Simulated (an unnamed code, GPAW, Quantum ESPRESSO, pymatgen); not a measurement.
# FeSe2 (Ferroselite): relaxed cells against the measured structure, part 2 of 2

A determination of FeSe2 (Ferroselite) (doi:10.3390/cryst8070289, 2018; from the Crystallography Open Database) has the symmetry Pnnm by its coordinates and, in the standard setting, a = 4.8040 Å, b = 5.7810 Å, c = 3.5817 Å; the temperature isn't stated. Of 2 other database entries left by a screen for date, conditions and known doubts (one for each paper, copies merged, outliers from papers on other subjects dropped), 2 agree within 0.3 % on the edges; their volumes differ by 0.0 to +0.2 %. The paper may order the axes otherwise. The calculations give a static lattice, without the thermal and zero-point expansion that the measured cell holds, so a cell somewhat smaller than measured can be the better one. How near does each level of theory come, and at what cost?

Plane-wave DFT relaxations.

So far, conv a (Å): step 2 (PBEsol, the base run) 4.72; step 3 (LDA) 4.68.

**4. PBEsol+U (Fe 4 eV)**

Level of this step: DFT, PBEsol+U, plane waves, PAW files of the set soft_1, scalar-relativistic, ferromagnetic start, cell and ions relaxed at zero pressure, no thermal or zero-point expansion; PAW set soft_1 (unnamed code).

A Hubbard U on the d shell shifts its levels and weakens its share in the bonds.

Input file input.yaml:

```yaml
crystal:
  lattice:
    - [4.804, 0.0, 0.0]
    - [0.0, 5.781, 0.0]
    - [0.0, 0.0, 3.5817]
  atoms:
    - { symbol: Fe, position: [0.0, 0.0, 0.0], spin: 3.0 }
    - { symbol: Fe, position: [0.5, 0.5, 0.5], spin: 3.0 }
    - { symbol: Se, position: [0.2135, 0.3692, 0.0] }
    - { symbol: Se, position: [0.7865, 0.6308, 0.0] }
    - { symbol: Se, position: [0.7135, 0.1308, 0.5] }
    - { symbol: Se, position: [0.2865, 0.8692, 0.5] }
magnetization:
  spin_polarized: true
kpoints:
  mp_grid: { grid: [6, 5, 8] }
scf:
  occupations: { method: fermi_dirac, width: 0.05 }
hamiltonian:
  xc: pbesol
  pseudopotentials: { kind: paw, paw: { folder: soft_1 }, xc_functional: pbe }
  hubbard:
    sites: [{ species: Fe, l: d, u_eff: 4.0 }]
    projectors: ortho-atomic
relax:
  f_tol: 0.01
  max_steps: 60
  cell: { stress_tol: 0.02 }
output:
  forces: true
  stress: true
```

The run is started by

```console
$ dft run input.yaml --threads 4 --pin off --max-ram 10240MiB --backend cpu --events-out ev --progress --plain --runs-dir out
```

Numbers of over 12 decimals in the logs are rounded to 6 here.

What it wrote:

```text
[...]
Crystal: 6 atoms, lattice volume = 99.471 Å³
Basis set: ecut = 420 eV, 1925 PW (Γ), exchange–correlation on 72×80×48 points (8 copies of the dense FFT grid, shifted against one another)
Bands: 62, of which v1, the nominal top of the filled ones, is band 48 counted from 1 (47 counted from 0)
Symmetry: 8 space group operations
[...]
atoms:
    - { symbol: Fe, position: [8.425662178627289e-19, 1.0002441768879735e-19, 0] }
    - { symbol: Fe, position: [0.5, 0.5, 0.500000] }
    - { symbol: Se, position: [0.195347, 0.377813, 7.717355077277264e-19] }
    - { symbol: Se, position: [0.804653, 0.622187, -7.717355077277276e-19] }
    - { symbol: Se, position: [0.695347, 0.122187, 0.500000] }
    - { symbol: Se, position: [0.304653, 0.877813, 0.500000] }
[key lines of the parts left out:]
SCF converged after 14 iterations
Magnetization: 4.0035 μB (50.0018 up, 45.9982 down)
Free energy (F): -30591.400975 eV
Fermi energy:    11.416551 eV
P = ⅓ Tr σ = -0.0066 GPa (-0.066 kbar)
```

The job ended after 67 s (4 threads of AMD EPYC 9R45 (Zen 5), shared host; peak memory 3.3 GiB; 4.2 min of CPU time).

Conventional cell: a = 5.0073 Å (+4.23 %), b = 5.9237 Å (+2.47 %), c = 3.7275 Å (+4.07 %); volume 18.427 Å³ an atom; total moment 4.00 μB a primitive cell.

PBEsol+U (Fe 4 eV): volume error +11.2 %, against -4.2 % for PBEsol; the edges move by 6.05 % at most. The moment changes too, from 0.00 to 4.00 μB, and moment and volume are coupled.

**5. r2SCAN**

The meta-GGA r2SCAN adds the kinetic-energy density and is more flexible than a GGA; it wants a higher cutoff. The cutoff is 500 eV.

Edit input.yaml of step 4 so:

```diff
@@ -19,7 +19,4 @@
 hamiltonian:
-  xc: pbesol
-  pseudopotentials: { kind: paw, paw: { folder: soft_1 }, xc_functional: pbe }
-  hubbard:
-    sites: [{ species: Fe, l: d, u_eff: 4.0 }]
-    projectors: ortho-atomic
+  xc: r2scan
+  pseudopotentials: { kind: paw, paw: { folder: soft_1 } }
 relax:
```

What it wrote:

```text
[...]
Crystal: 6 atoms, lattice volume = 99.471 Å³
Basis set: ecut = 500 eV, 2533 PW (Γ), exchange–correlation on 144×180×108 points (64 copies of the dense FFT grid, shifted against one another)
Bands: 62, of which v1, the nominal top of the filled ones, is band 48 counted from 1 (47 counted from 0)
Symmetry: 8 space group operations
[...]
- [4.782254, 0, 0]
    - [0, 5.758881, -1.0976872563490507e-18]
    - [0, -6.800876052699181e-19, 3.583153]
  atoms:
    - { symbol: Fe, position: [0, 0, 0] }
    - { symbol: Fe, position: [0.5, 0.5, 0.500000] }
    - { symbol: Se, position: [0.213293, 0.369775, 0] }
    - { symbol: Se, position: [0.786707, 0.630225, 0] }
    - { symbol: Se, position: [0.713293, 0.130225, 0.500000] }
    - { symbol: Se, position: [0.286707, 0.869775, 0.500000] }
[key lines of the parts left out:]
SCF converged after 14 iterations
Magnetization: 0.0000 μB (48.0000 up, 48.0000 down)
Free energy (F): -30886.150865 eV
Fermi energy:    13.448915 eV
P = ⅓ Tr σ = -0.0012 GPa (-0.012 kbar)
```

It took 58 s on 4 threads; peak memory 1.2 GiB.

The PAW files were generated with PBE; the program regenerates their frozen core for this functional.

Conventional cell: a = 4.7823 Å (-0.45 %), b = 5.7589 Å (-0.38 %), c = 3.5831 Å (+0.04 %); volume 16.447 Å³ an atom; the starting moments died out.

r2SCAN: volume error -0.8 %, against -4.2 % for PBEsol; the edges move by 1.28 % at most.

**6. PBEsol (QE, GBRV)**

Another program, Quantum ESPRESSO, with other potentials tests how much of the PBEsol result belongs to the implementation.

Input file pw.in:

```
&control
  calculation = 'vc-relax'
  pseudo_dir = './'
  outdir = './tmp'
  disk_io = 'none'
  tstress = .true.
  tprnfor = .true.
  forc_conv_thr = 3.89e-04
  etot_conv_thr = 1.0e-4
  nstep = 60
/
&system
  ibrav = 0
  nat = 6
  ntyp = 2
  ecutwfc = 40
  ecutrho = 240
  occupations = 'smearing'
  smearing = 'fd'
  degauss = 0.00367
  nspin = 2
  starting_magnetization(1) = 0.60
/
&electrons
  conv_thr = 3.0e-08
  mixing_beta = 0.4
  electron_maxstep = 120
/
&ions
/
&cell
  press_conv_thr = 0.15
/
ATOMIC_SPECIES
  Fe 55.845 fe_pbesol_v1.5.uspp.F.UPF
  Se 78.971 se_pbesol_v1.uspp.F.UPF
CELL_PARAMETERS angstrom
  4.80400000 0.00000000 0.00000000
  0.00000000 5.78100000 0.00000000
  0.00000000 0.00000000 3.58170000
ATOMIC_POSITIONS crystal
  Fe 0.00000000 0.00000000 0.00000000
  Fe 0.50000000 0.50000000 0.50000000
  Se 0.21350000 0.36920000 0.00000000
  Se 0.78650000 0.63080000 0.00000000
  Se 0.71350000 0.13080000 0.50000000
  Se 0.28650000 0.86920000 0.50000000
K_POINTS automatic
  6 5 8 0 0 0
```

The run is started by

```console
$ OMP_NUM_THREADS=1 mpirun -n 4 pw.x -nk 4 -in pw.in > pw.x.log
```

What it wrote:

```text
Program PWSCF v.7.5 starts

     This program is part of the open-source Quantum ESPRESSO suite
     for quantum simulation of materials; please cite
         "P. Giannozzi et al., J. Phys.:Condens. Matter 21 395502 (2009);
         "P. Giannozzi et al., J. Phys.:Condens. Matter 29 465901 (2017);
         "P. Giannozzi et al., J. Chem. Phys. 152 154105 (2020);
          URL
[...]
0.00000000   0.00000186   0.00000000            0.00        0.27        0.00
   0.00000000   0.00000000   0.00000199            0.00        0.00        0.29

     Message from routine punch:
     Nothing written, as per user request (disk_io='none')

     [... timings left out ...]
=------------------------------------------------------------------------------=
   JOB DONE.
=------------------------------------------------------------------------------=
[key lines of the parts left out:]
!    total energy              =    -673.81270589 Ry
total magnetization       =    -0.00 Bohr mag/cell
the Fermi energy is    12.0262 ev
convergence has been achieved in  13 iterations
```

Conventional cell: a = 4.7199 Å (-1.75 %), b = 5.6866 Å (-1.63 %), c = 3.5449 Å (-1.03 %); volume 15.858 Å³ an atom; the starting moments died out.

PBEsol (QE, GBRV): volume error -4.3 %, against -4.2 % for PBEsol; the edges move by 0.04 % at most.

**7. r2SCAN+rVV10**

A dispersion term is added to r2SCAN, to see how much it pulls the cell in. rVV10 is a nonlocal functional of the density, not a sum over atom pairs. The cutoff is 500 eV.

Edit input.yaml of step 5 so:

```diff
@@ -21,2 +21,3 @@
   pseudopotentials: { kind: paw, paw: { folder: soft_1 } }
+  dispersion: rvv10
 relax:
```

The run is started by

```console
$ dft run input.yaml --threads 4 --pin off --max-ram 10240MiB --backend cpu --events-out ev --progress --plain --runs-dir out
```

What it wrote:

```text
[...]
Crystal: 6 atoms, lattice volume = 99.471 Å³
Basis set: ecut = 500 eV, 2533 PW (Γ), exchange–correlation on 160×192×120 points (64 copies of the dense FFT grid, shifted against one another)
Bands: 62, of which v1, the nominal top of the filled ones, is band 48 counted from 1 (47 counted from 0)
Symmetry: 8 space group operations
[...]
- [4.764724, 0, 0]
    - [0, 5.739238, -3.496872312895311e-18]
    - [0, -2.166536509790198e-18, 3.568545]
  atoms:
    - { symbol: Fe, position: [0, 0, 0] }
    - { symbol: Fe, position: [0.5, 0.5, 0.5] }
    - { symbol: Se, position: [0.213312, 0.369497, 0] }
    - { symbol: Se, position: [0.786688, 0.630503, 0] }
    - { symbol: Se, position: [0.713312, 0.130503, 0.5] }
    - { symbol: Se, position: [0.286688, 0.869497, 0.5] }
[key lines of the parts left out:]
SCF converged after 16 iterations
Magnetization: -0.0000 μB (48.0000 up, 48.0000 down)
Free energy (F): -30879.404971 eV
Fermi energy:    13.661536 eV
P = ⅓ Tr σ = -0.0110 GPa (-0.110 kbar)
```

The job ended after 74 s (4 threads; peak memory 1.3 GiB; 4.6 min of CPU time).

Conventional cell: a = 4.7647 Å (-0.82 %), b = 5.7392 Å (-0.72 %), c = 3.5686 Å (-0.37 %); volume 16.264 Å³ an atom; the starting moments died out.

r2SCAN+rVV10: volume error -1.9 %, against -0.8 % for r2SCAN; the edges move by 0.41 % at most.

**8. PBEsol-D3(BJ)**

A dispersion term is added to PBEsol, to see how much it pulls the cell in.

Edit input.yaml of step 7 so:

```diff
@@ -19,5 +19,5 @@
 hamiltonian:
-  xc: r2scan
-  pseudopotentials: { kind: paw, paw: { folder: soft_1 } }
-  dispersion: rvv10
+  xc: pbesol
+  pseudopotentials: { kind: paw, paw: { folder: soft_1 }, xc_functional: pbe }
+  dispersion: d3bj
 relax:
```

What it wrote:

```text
[...]
Crystal: 6 atoms, lattice volume = 99.471 Å³
Basis set: ecut = 420 eV, 1925 PW (Γ), exchange–correlation on 72×80×48 points (8 copies of the dense FFT grid, shifted against one another)
Bands: 62, of which v1, the nominal top of the filled ones, is band 48 counted from 1 (47 counted from 0)
Symmetry: 8 space group operations
[...]
- [0, -8.666570032462379e-18, 3.513683]
  atoms:
    - { symbol: Fe, position: [-1.053207772328411e-19, 0, 0] }
    - { symbol: Fe, position: [0.5, 0.5, 0.5] }
    - { symbol: Se, position: [0.218143, 0.366603, -2.3265026005940495e-19] }
    - { symbol: Se, position: [0.781857, 0.633397, 2.32650260059404e-19] }
    - { symbol: Se, position: [0.718143, 0.133397, 0.5] }
    - { symbol: Se, position: [0.281857, 0.866603, 0.5] }
[key lines of the parts left out:]
SCF converged after 6 iterations
Magnetization: -0.0000 μB (48.0000 up, 48.0000 down)
Free energy (F): -30599.717511 eV
Fermi energy:    14.631492 eV
P = ⅓ Tr σ = 0.0005 GPa (0.005 kbar)
```

The job ended after 28 s (4 threads; peak memory 0.9 GiB).

Conventional cell: a = 4.6725 Å (-2.74 %), b = 5.6388 Å (-2.46 %), c = 3.5137 Å (-1.90 %); volume 15.429 Å³ an atom; the starting moments died out.

PBEsol-D3(BJ): volume error -6.9 %, against -4.2 % for PBEsol; the edges move by 1.04 % at most.

**9. All runs together**

```tsv
run	Δa (%)	Δb (%)	Δc (%)	ΔV (%)	largest atom shift from the start (Å)	wall time
PBEsol	-1.71	-1.59	-0.99	-4.2	0.029	27 s
LDA	-2.48	-2.37	-1.80	-6.5	0.032	26 s
PBEsol+U (Fe 4 eV)	+4.23	+2.47	+4.07	+11.2	0.104	67 s
r2SCAN	-0.45	-0.38	+0.04	-0.8	0.003	58 s
PBEsol (QE, GBRV)	-1.75	-1.63	-1.03	-4.3	0.029	-
r2SCAN+rVV10	-0.82	-0.72	-0.37	-1.9	0.002	74 s
PBEsol-D3(BJ)	-2.74	-2.46	-1.90	-6.9	0.026	28 s
```

Shifts are changes of fractional coordinates times the final cell. The unnamed code times are on 4 threads of AMD EPYC 9R45 (Zen 5), shared host.

**10. Summary of results**

```json
{
  "measured volume": "16.578 Å³ an atom",
  "range over the levels shown, base settings": "-6.9 to +11.2 %",
  "a, r2SCAN": "4.7823 Å (measured 4.8040 Å)",
  "b, r2SCAN": "5.7589 Å (measured 5.7810 Å)",
  "c, r2SCAN": "3.5831 Å (measured 3.5817 Å)"
}
```

What this shows: Among the levels shown here at base settings, second runs of a level in another program or with other potentials apart, nearest the measured volume is r2SCAN (-0.8 %) and furthest PBEsol+U (Fe 4 eV) (+11.2 %). Thermal and zero-point motion add to the measured volume, from a few tenths of a percent in stiff or open networks to a few percent in soft salts, soft metals and crystals of the lightest elements, and a static lattice lacks it, so the fair target lies somewhat below the measured value, by an amount that wasn't calculated. The other entries differ from the reference by up to 0.2 % in volume. The order among levels that lie close together is therefore not settled, and convergence was looked at for the base level at most. PBEsol adds 2.3 points of volume to LDA, and both lie below the measurement. Dispersion changes the volume by -1.1 points in r2SCAN+rVV10 and -2.7 points in PBEsol-D3(BJ). PBEsol (QE, GBRV) lands -0.1 points from the PBEsol run in the unnamed code; its own cutoff and mesh weren't tested. The U moves the volume by +15.4 points, the total moment from 0.00 to 4.00 μB and the absolute one from 0.00 to 5.68 μB; what a given U does depends on the projectors. All magnetic runs start ferromagnetic and no other order was tried. Where the real compound is an antiferromagnet or a paramagnet, as most 3d oxides, halides and chalcogenides are, the errors mix the functional with the wrong order and are no fair test of it. The runs end metallic in PBEsol+U (Fe 4 eV) and with a gap in PBEsol, LDA, r2SCAN, r2SCAN+rVV10 and PBEsol-D3(BJ), so part of the spread is a change of electronic state. Among the unnamed-code levels shown, wall times run from 26 s (LDA) to 74 s (r2SCAN+rVV10); they depend on the number of relaxation steps and on a shared host as well as on the functional. The series held 19 more runs that this account leaves out, of which 6 used unsound settings on purpose and 2 others didn't finish. A further level at base settings is among them, so «nearest», «furthest» and the ranges hold for the levels shown alone.

[Logs are printed without paths, hosts, clocks, repeated set-up lines and the standing remarks that a program may print on its own settings, such as how far it seeks lower states.]

[Hosts, paths, dates, database ids (printed as entryN), source tags and the programs' standing remarks are cut or masked in the printed files.]

[Quantum ESPRESSO's closing line is left out.]
